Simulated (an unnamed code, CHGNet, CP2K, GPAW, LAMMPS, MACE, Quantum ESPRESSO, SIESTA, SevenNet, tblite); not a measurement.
# GPAW on glassy 54P2O5-23K2O-23MgO (mol %) (64 atoms): settings against a plane-wave reference

Wanted: GPAW inputs and outputs for glassy 54P2O5-23K2O-23MgO (mol %) (64 atoms), checked against a plane-wave reference.

Calculated with GPAW 26.7.0; the method is named at each step.

**1. The structure**

The cell holds 64 atoms: 14 P, 6 K, 3 Mg and 41 O. Cell: a = 9.764 Å, b = 9.764 Å, c = 9.764 Å, α = 90.0°, β = 90.0°, γ = 90.0°. 64 atoms (14 P, 6 K, 3 Mg, 41 O) placed at random at 2.49 g/cm³, melted at 4000 K for 10 ps at fixed volume with the Morse and Coulomb pair potential with partial charges (Pedone, Malavasi, Menziani, Cormack and Segre, J. Phys. Chem. B 110, 11780 (2006)). Quenched from 4000 K to 300 K at 6 K/ps and fixed volume, held 10 ps at zero pressure, then minimised at fixed cell.

The yardstick, on the same geometry:

- method: Kohn-Sham DFT, PBE, PAW, plane waves (unnamed code); cutoff 420 eV, Γ point, fermi-dirac smearing of 0.05 eV; PAW set soft_2
- r.m.s. force component: 1.273 eV/Å
- longest force: 6.469 eV/Å
- pressure: 3.679 GPa
- gap (highest filled to lowest empty level): 3.537 eV
- SCF cycles: 9
- time: 13 s on 4 threads of AMD EPYC 7R13 (Zen 3), shared host
- CPU time: 43 s

**2. PBE, LCAO dzp, h 0.18 Å**

Method: Kohn-Sham DFT, PBE, PAW, atomic orbitals (dzp).

run.py reads:

```python
import numpy as np
from ase.io import read
from gpaw import GPAW, FermiDirac

atoms = read("structure.xyz")
atoms.calc = GPAW(
    mode="lcao",
    basis="dzp",
    h=0.18,
    xc="PBE",
    kpts={"size": (1, 1, 1), "gamma": True},
    occupations=FermiDirac(0.05),
    maxiter=200,
    symmetry={"point_group": False},
    txt="gpaw.txt",
)
energy = atoms.get_potential_energy(force_consistent=True)
forces = atoms.get_forces()
print(f"energy {energy:.6f} eV")
print("forces (eV/A)")
for i, (a, f) in enumerate(zip(atoms, forces)):
    print(f"{i:4d} {a.symbol:2s} {f[0]:10.5f} {f[1]:10.5f} {f[2]:10.5f}")
print(f"Fermi level {atoms.calc.get_fermi_level():.4f} eV")
for k in range(len(atoms.calc.get_ibz_k_points())):
    for s in range(atoms.calc.get_number_of_spins()):
        e = atoms.calc.get_eigenvalues(kpt=k, spin=s)
        n = np.searchsorted(e, atoms.calc.get_fermi_level())
        print(f"k {k} spin {s} levels about the Fermi level:", np.round(e[max(n - 6, 0):n], 4).tolist(), "|", np.round(e[n:n + 6], 4).tolist())
```

structure.xyz reads:

```xyz
64
Lattice="9.76442 0.00000 0.00000 0.00000 9.76442 0.00000 0.00000 0.00000 9.76442" Properties=species:S:1:pos:R:3 pbc="T T T"
P 5.72429 1.16294 0.40962
P 6.67369 4.05223 0.70187
P 9.02047 4.17986 8.42347
P 9.27991 7.68235 1.95933
P 7.66829 2.35625 6.33789
P 2.93714 0.01455 0.90829
P 5.23060 5.64383 4.89715
P 6.63531 9.54013 7.56469
P 2.76978 1.87418 6.77377
P 2.00005 8.62872 6.58180
P 4.30865 2.75269 4.20485
P 4.68458 6.45467 0.56858
P 3.65189 6.19513 7.43287
P 0.06298 0.83994 0.91854
K 9.32766 4.86288 4.99118
K 5.78132 8.86629 3.44860
K 0.90838 4.33775 2.10931
K 2.80532 3.59760 0.36128
K 8.49690 7.54653 5.54844
K 0.98669 1.12164 4.16814
Mg 7.55463 2.06410 3.06124
Mg 2.65211 7.45474 3.27079
Mg 9.13198 7.40592 8.47884
O 9.07368 1.00212 9.41710
O 4.42416 6.65123 4.10535
O 4.32525 6.31621 8.81151
O 4.71573 4.24088 4.44808
O 6.07806 0.50795 8.82928
O 4.71250 5.85797 6.36064
O 8.54162 3.17617 7.32888
O 5.90425 2.73482 0.33931
O 6.32813 3.02228 6.43329
O 8.25084 2.31280 4.95495
O 9.41603 1.76013 2.03080
O 7.72922 4.22174 9.36545
O 5.51387 1.95689 3.80627
O 3.47740 6.12522 1.39075
O 4.25963 0.81621 0.73956
O 5.68621 5.23256 0.71729
O 7.45181 0.89657 6.84037
O 2.97903 7.51323 7.01417
O 3.48375 2.18606 8.04100
O 2.63102 5.12212 7.42194
O 0.70392 8.40551 7.31492
O 8.94899 6.92932 0.69113
O 6.70913 5.74509 4.84335
O 1.42385 2.44648 6.45760
O 1.80232 8.43128 5.09009
O 8.19088 7.86993 2.96233
O 2.92913 9.20394 2.29815
O 0.35923 3.78557 9.33762
O 3.62387 2.20442 5.49532
O 2.52020 0.31217 6.75971
O 5.34592 7.75217 0.85204
O 5.54014 9.12368 6.63541
O 7.47925 8.36557 7.94121
[... 4 atom lines left out ...]
O 1.63417 0.88827 0.77969
O 0.71202 7.03458 2.63376
O 9.13696 5.51895 7.74641
O 7.27508 3.83459 2.04252
```

Launch:

```sh
$ OMP_NUM_THREADS=1 python run.py > output.txt
```

Output:

```text
energy -385.024285 eV
forces (eV/A)
   0 P     2.41517   -0.93322    1.22687
   1 P     1.17355   -0.20319    0.63704
   2 P     1.81238   -0.41933    1.12603
   3 P    -1.05500    0.08235   -0.33471
   4 P    -6.02785    1.90032    0.58357
   5 P    -2.20468   -5.94666   -1.79494
   6 P     0.17465    0.76739   -1.11958
   7 P    -2.16434   -1.87726   -2.32256
   8 P    -1.21139    2.53830    2.42455
   9 P    -1.43735    0.64393   -0.74074
  10 P    -0.30133   -0.98081   -1.24103
  11 P    -0.89709    4.02291    1.88132
  12 P    -2.62062   -2.81454   -0.36494
  13 P    -2.12054   -1.45152   -2.43579
  14 K     0.10964   -0.61299    0.35744
  15 K    -0.16097   -0.03282   -0.10932
  16 K    -0.87097    0.49946    0.24236
  17 K     1.18840   -0.42585   -1.36489
  18 K    -0.31835    0.97032   -0.29694
  19 K     0.55562   -0.34308    0.13217
  20 Mg   -1.14033    0.07611   -0.75018
  21 Mg    0.01087    0.28429   -0.50625
  22 Mg    0.33717    0.41166    1.59368
  23 O    -0.15609    0.12092   -1.33014
[...]
56 O     0.22336   -0.33460   -1.12611
  57 O    -2.13902    0.43823   -1.38570
  58 O     0.58737   -0.80633    1.60450
  59 O     1.04374    0.38153    0.40668
  60 O     1.35473    3.92467   -0.18061
  61 O     3.56455   -1.73193    2.01655
  62 O    -0.24286    2.41954   -1.61834
  63 O     1.16587   -0.07195    2.24637
Fermi level 3.7820 eV
k 0 spin 0 levels about the Fermi level: [2.1922, 2.2639, 2.3383, 2.3961, 2.4348, 2.5535] | [5.761, 6.6557, 7.2354, 7.5906, 7.6805, 7.9356]
```

gpaw.txt:

```text
Input parameters:
  mode=LCAO(),
  basis={'default': 'dzp'},
  h=0.18,
  kpts=MonkhorstPack(size=(1, 1, 1), gamma=True),
  maxiter=200,
  occupations=Occupations(name='fermi-dirac', width=0.05, fixmagmom=False),
  symmetry=Symmetry(point_group=False),
  xc=XC(name='PBE')
Unit cell  # Å
| periodic |        x |        y |        z |  lengths |    angles |
|----------|----------|----------|----------|----------|-----------|
|      yes | 9.764420 | 0.000000 | 0.000000 | 9.764420 | 90.000000 |
|      yes | 0.000000 | 9.764420 | 0.000000 | 9.764420 | 90.000000 |
|      yes | 0.000000 | 0.000000 | 9.764420 | 9.764420 | 90.000000 |
Number of symmetries: 1
Symmetry operations  # r_c * U_cc + t_c -> r_c
|   | kind |            matrix            |
|---|------|------------------------------|
| 0 |  E   |  1, 0, 0,  0, 1, 0,  0, 0, 1 |
BZ-sampling:
  Number of BZ points: 1
  Number of IBZ points: 1
  Monkhorst-Pack size: [1, 1, 1]
  Monkhorst-Pack shift: [0, 0, 0]
[... lines left out ...]
eigensolver:
density mixing:
  MSR1-Mixer
occupation numbers:
  Fermi-Dirac:
    width: 0.0500  # eV
FastPoissonSolver using
    Stencil: 6*3+1=19 point O(h^6) finite-difference Laplacian
xc functional:
  name: PBE with 2 nearest neighbor stencil
interpolation: tri-quintic # 5. degree polynomial
convergence criteria:
- Maximum [total energy] change in last 3 cyles: 0.0005 eV / valence electron
- Maximum integral of absolute [dens]ity change: 0.0001 electrons / valence electron
- Maximum integral of absolute [eigenst]ate change: 4e-08 eV^2 / valence electron
maximum number of iterations: 200
SCF iterations
|iter     |      energy | eigst |  dens |
|---------|-------------|-------|-------|
|iter:   1| -431.423293 |      c|       |
|iter:   2| -419.877291 |      c| -0.87 |
|iter:   3| -385.057093 |      c| -0.92 |
|iter:   4| -385.012385 |      c| -1.53 |
|iter:   5| -385.055265c|      c| -1.85 |
|iter:   6| -385.025060c|      c| -2.29 |
|iter:   7| -385.024542c|      c| -2.98 |
|iter:   8| -385.024288c|      c| -3.41 |
|iter:   9| -385.024285c|      c| -3.99 |
|iter:  10| -385.024285c|      c| -4.40c|
Converged in 10 steps
Energy contributions relative to reference atoms: (reference = -328558.189545)
Energy contributions:
  Kinetic:         445.127660
  Coulomb:        -336.739889
  Zero:              3.055840
  External:          0.000000
  Xc:             -496.467895
  Entropy:          -0.000000
  Spinorbit:         0.000000
  ----------------------------
  Free energy:    -385.024285
  Extrapolated:   -385.024285
dipole moment: (37.509605, -23.095788, -33.859587)  # |e|*Ang
Fermi level: 3.782
Eigenvalues  # (at kpt = [0.000, 0.000, 0.000])
| band index |      eig [eV] | occ [0-2] |
|------------|---------------|-----------|
|          0 |       -72.781 |     2.000 |
|        ... |               |           |
|        192 |         2.103 |     2.000 |
|        193 |         2.184 |     2.000 |
[...]
|        207 |         8.121 |     0.000 |
|        ... |               |           |
|        243 |        11.716 |     0.000 |
Gap: 3.207 eV
Transition (v -> c):
  (s=0, k=0, n=199, [0.00, 0.00, 0.00]) -> (s=0, k=0, n=200, [0.00, 0.00, 0.00])
No difference between direct/indirect transitions
```

Banners, paths, timers and routine set-up lines are dropped from the logs unmarked, and long logs keep their key lines alone; longer cuts are marked.

Numbers from this run, and their distance from the reference:

* r.m.s. force component: 1.583 eV/Å
* r.m.s. difference of force components: 591 meV/Å
* longest difference of force vectors: 1752 meV/Å
* force difference over r.m.s. force: 46.44 %
* slope of forces against the reference's: 1.165
* correlation of force components: 0.9371
* gap (highest filled to lowest empty level): 3.208 eV
* gap difference: -0.3294 eV

This run lies far from the reference in forces at the same functional.

Length of the force difference by element (eV/Å):

| element | atoms | mean | most |
| --- | --- | --- | --- |
| K | 6 | 0.21 | 0.33 |
| Mg | 3 | 0.18 | 0.33 |
| O | 41 | 1.1 | 1.8 |
| P | 14 | 0.34 | 0.55 |

Levels nearest the highest filled one (eV from it): -0.36, -0.29, -0.22, -0.16, -0.12, 0.00, 3.21, 4.10, 4.68, 5.04, 5.13, 5.38.

Local excerpt of 9 atoms (numbers count through the whole input) about P6, which bears the longest force; x, y, z are measured from there.

| atom | x | y | z | distance (Å) | Fx | Fy | Fz (eV/Å) |
| --- | --- | --- | --- | --- | --- | --- | --- |
| P6 | 0.00 | 0.00 | 0.00 | 0.00 | -2.20 | -5.95 | -1.79 |
| O57 | -0.13 | -1.02 | -1.08 | 1.49 | 0.22 | -0.33 | -1.13 |
| O50 | -0.01 | -0.58 | 1.39 | 1.50 | 0.46 | -0.20 | 3.33 |
| O38 | 1.32 | 0.80 | -0.17 | 1.56 | 1.02 | 3.15 | 0.16 |
| O61 | -1.30 | 0.87 | -0.13 | 1.57 | 1.35 | 3.92 | -0.18 |
| P14 | -2.87 | 0.83 | 0.01 | 2.99 | -2.12 | -1.45 | -2.44 |
| P1 | 2.79 | 1.15 | -0.50 | 3.06 | 2.42 | -0.93 | 1.23 |
| O60 | -3.03 | -0.65 | 0.54 | 3.14 | 1.04 | 0.38 | 0.41 |
| O54 | 2.41 | -2.03 | -0.06 | 3.15 | 1.20 | 0.62 | 0.12 |

Atoms are counted from 1 here, from 0 in the log.

Forces lie 46 % from the reference's.

The difference per atom is largest on O (1.1 eV/Å on average, against 0.34 on P).

**3. PBE, LCAO dzp, h 0.18 Å, other mixer settings**

Method: Kohn-Sham DFT, PBE, PAW, atomic orbitals (dzp).

run.py: that of step 2 with these lines changed.

```diff
@@ -2,3 +2,3 @@
 from ase.io import read
-from gpaw import GPAW, FermiDirac
+from gpaw import GPAW, FermiDirac, Mixer
 
@@ -12,2 +12,3 @@
     occupations=FermiDirac(0.05),
+    mixer=Mixer(0.1, 5, 50),
     maxiter=200,
```

structure.xyz is that of step 2.

Output:

```text
energy -385.024288 eV
forces (eV/A)
   0 P     2.41719   -0.92893    1.23102
   1 P     1.17157   -0.20330    0.63415
   2 P     1.81338   -0.41691    1.13135
   3 P    -1.05568    0.08416   -0.33268
   4 P    -6.03478    1.90313    0.58345
   5 P    -2.20655   -5.95053   -1.79660
   6 P     0.17352    0.76693   -1.11897
   7 P    -2.16297   -1.88175   -2.32870
   8 P    -1.21156    2.53869    2.42567
   9 P    -1.43532    0.63864   -0.74425
  10 P    -0.30506   -0.97771   -1.24380
  11 P    -0.89273    4.02499    1.88264
  12 P    -2.62800   -2.81721   -0.36799
  13 P    -2.12419   -1.45316   -2.43818
  14 K     0.10805   -0.61391    0.35914
  15 K    -0.16090   -0.03283   -0.11035
  16 K    -0.87057    0.49941    0.24119
  17 K     1.18975   -0.42593   -1.36426
  18 K    -0.31791    0.97022   -0.29764
  19 K     0.55513   -0.34082    0.13174
  20 Mg   -1.14032    0.07696   -0.75073
  21 Mg    0.00892    0.28404   -0.50477
  22 Mg    0.33686    0.41217    1.59395
  23 O    -0.15293    0.11650   -1.32921
[...]
56 O     0.22205   -0.33548   -1.12837
  57 O    -2.14243    0.44344   -1.38465
  58 O     0.58857   -0.80534    1.61241
  59 O     1.04423    0.37931    0.40697
  60 O     1.35276    3.92507   -0.17600
  61 O     3.56902   -1.73536    2.01891
  62 O    -0.24651    2.42399   -1.62024
  63 O     1.17093   -0.07250    2.25283
Fermi level 3.8316 eV
k 0 spin 0 levels about the Fermi level: [2.1922, 2.2642, 2.3385, 2.3963, 2.4348, 2.5537] | [5.7609, 6.6558, 7.2353, 7.5904, 7.6804, 7.9354]
```

gpaw.txt:

```text
Input parameters:
  mode=LCAO(),
  basis={'default': 'dzp'},
  h=0.18,
  kpts=MonkhorstPack(size=(1, 1, 1), gamma=True),
  maxiter=200,
  mixer=Pulay(name='pulay', nmaxold=5, beta=0.1, weight=50, sigma=0.015, g_ss=None),
  occupations=Occupations(name='fermi-dirac', width=0.05, fixmagmom=False),
  symmetry=Symmetry(point_group=False),
  xc=XC(name='PBE')
Unit cell  # Å
[... lines left out ...]
  Fermi-Dirac:
[... lines left out ...]
convergence criteria:
- Maximum [total energy] change in last 3 cyles: 0.0005 eV / valence electron
[... lines left out ...]
Converged in 13 steps
[... lines left out ...]
  Free energy:    -385.024288
  Extrapolated:   -385.024288
dipole moment: (37.509074, -23.095037, -33.859408)  # |e|*Ang
Fermi level: 3.832
Eigenvalues  # (at kpt = [0.000, 0.000, 0.000])
| band index |      eig [eV] | occ [0-2] |
|------------|---------------|-----------|
|          0 |       -72.780 |     2.000 |
|        ... |               |           |
|        192 |         2.103 |     2.000 |
|        193 |         2.184 |     2.000 |
[...]
|        207 |         8.121 |     0.000 |
|        ... |               |           |
|        243 |        11.716 |     0.000 |
Gap: 3.207 eV
Transition (v -> c):
  (s=0, k=0, n=199, [0.00, 0.00, 0.00]) -> (s=0, k=0, n=200, [0.00, 0.00, 0.00])
No difference between direct/indirect transitions
```

Against the reference:

| Item | Value |
| --- | --- |
| r.m.s. force component | 1.584 eV/Å |
| r.m.s. difference of force components | 591.9 meV/Å |
| longest difference of force vectors | 1758 meV/Å |
| force difference over r.m.s. force | 46.51 % |
| slope of forces against the reference's | 1.166 |
| correlation of force components | 0.9371 |
| gap (highest filled to lowest empty level) | 3.207 eV |
| gap difference | -0.3297 eV |
| energy less the same-level run's | 0 meV/atom |
| r.m.s. force difference from the same-level run | 3.023 meV/Å |

This run lies far from the reference in forces at the same functional.

Against the first run (46 %), the force difference from the reference is 47 %: another solver or mixer reaches the same state.

The difference per atom is largest on O (1.1 eV/Å on average, against 0.34 on P).

**4. PBE, LCAO dzp, h 0.25 Å**

Method: Kohn-Sham DFT, PBE, PAW, atomic orbitals (dzp).

run.py: that of step 3 with these lines changed.

```diff
@@ -2,3 +2,3 @@
 from ase.io import read
-from gpaw import GPAW, FermiDirac, Mixer
+from gpaw import GPAW, FermiDirac
 
@@ -8,3 +8,3 @@
     basis="dzp",
-    h=0.18,
+    h=0.25,
     xc="PBE",
@@ -12,3 +12,2 @@
     occupations=FermiDirac(0.05),
-    mixer=Mixer(0.1, 5, 50),
     maxiter=200,
```

structure.xyz is that of step 3.

Output:

```text
energy -363.499155 eV
forces (eV/A)
   0 P     2.39339   -0.94025    1.22209
   1 P     1.19154   -0.19796    0.62491
   2 P     1.80996   -0.41847    1.15644
   3 P    -1.03442    0.09926   -0.32557
   4 P    -6.03657    1.86767    0.55340
   5 P    -2.20290   -5.96377   -1.76498
   6 P     0.21402    0.73604   -1.11166
   7 P    -2.14174   -1.87697   -2.33112
   8 P    -1.22391    2.50618    2.41532
   9 P    -1.43089    0.65514   -0.77213
  10 P    -0.28438   -0.97906   -1.23332
  11 P    -0.86227    4.03378    1.87833
[...]
59 O     1.35826    0.20495    0.64428
  60 O     1.59959    4.27375   -0.71364
  61 O     3.63416   -1.49224    2.36594
  62 O    -0.48630    2.71871   -1.16664
  63 O     1.66361    0.36429    2.11374
Fermi level 3.8100 eV
k 0 spin 0 levels about the Fermi level: [2.206, 2.2796, 2.3459, 2.4092, 2.4493, 2.5674] | [5.7632, 6.6685, 7.2413, 7.5977, 7.6928, 7.9427]
```

gpaw.txt:

```text
Input parameters:
  mode=LCAO(),
  basis={'default': 'dzp'},
  h=0.25,
  kpts=MonkhorstPack(size=(1, 1, 1), gamma=True),
  maxiter=200,
  occupations=Occupations(name='fermi-dirac', width=0.05, fixmagmom=False),
  symmetry=Symmetry(point_group=False),
  xc=XC(name='PBE')
[... lines left out ...]
  Fermi-Dirac:
[... lines left out ...]
convergence criteria:
- Maximum [total energy] change in last 3 cyles: 0.0005 eV / valence electron
[... lines left out ...]
Converged in 10 steps
[... lines left out ...]
  Free energy:    -363.499155
[... lines left out ...]
Fermi level: 3.810
[... lines left out ...]
|          0 |       -72.775 |     2.000 |
|        ... |               |           |
|        192 |         2.115 |     2.000 |
|        193 |         2.197 |     2.000 |
[...]
|        207 |         8.129 |     0.000 |
|        ... |               |           |
|        243 |        11.730 |     0.000 |
Gap: 3.196 eV
Transition (v -> c):
  (s=0, k=0, n=199, [0.00, 0.00, 0.00]) -> (s=0, k=0, n=200, [0.00, 0.00, 0.00])
No difference between direct/indirect transitions
```

Compared with the plane-wave run:

```
r.m.s. force component                           : 1.603 eV/Å
r.m.s. difference of force components            : 634.8 meV/Å
longest difference of force vectors              : 2324 meV/Å
force difference over r.m.s. force               : 49.88 %
slope of forces against the reference's          : 1.169
correlation of force components                  : 0.9279
gap (highest filled to lowest empty level) : 3.196 eV
gap difference                                   : -0.3411 eV
energy less the same-level run's                 : 336.3 meV/atom
r.m.s. force difference from the same-level run  : 230.8 meV/Å
```

This is a coarse setting, run to see what it loses.

Against the first run (46 %), the force difference from the reference is 50 %: the grid matters here.

The difference per atom is largest on O (1.2 eV/Å on average, against 0.34 on P). The forces add up to 3.5 eV/Å instead of zero, usually a sign of too coarse a grid.

(Continued in part 2 of 2.)

[Also dropped from logs without a mark: logging warnings of Python, and SIESTA's first energy breakdown and zero terms.]

[Logs are printed without paths, hosts, clocks, repeated set-up lines and the standing remarks that a program may print on its own settings, such as how far it seeks lower states.]

[Hosts, paths, dates, database ids (printed as entryN), source tags and the programs' standing remarks are cut or masked in the printed files.]

[This study's Quantum ESPRESSO runs used version 7.5.]
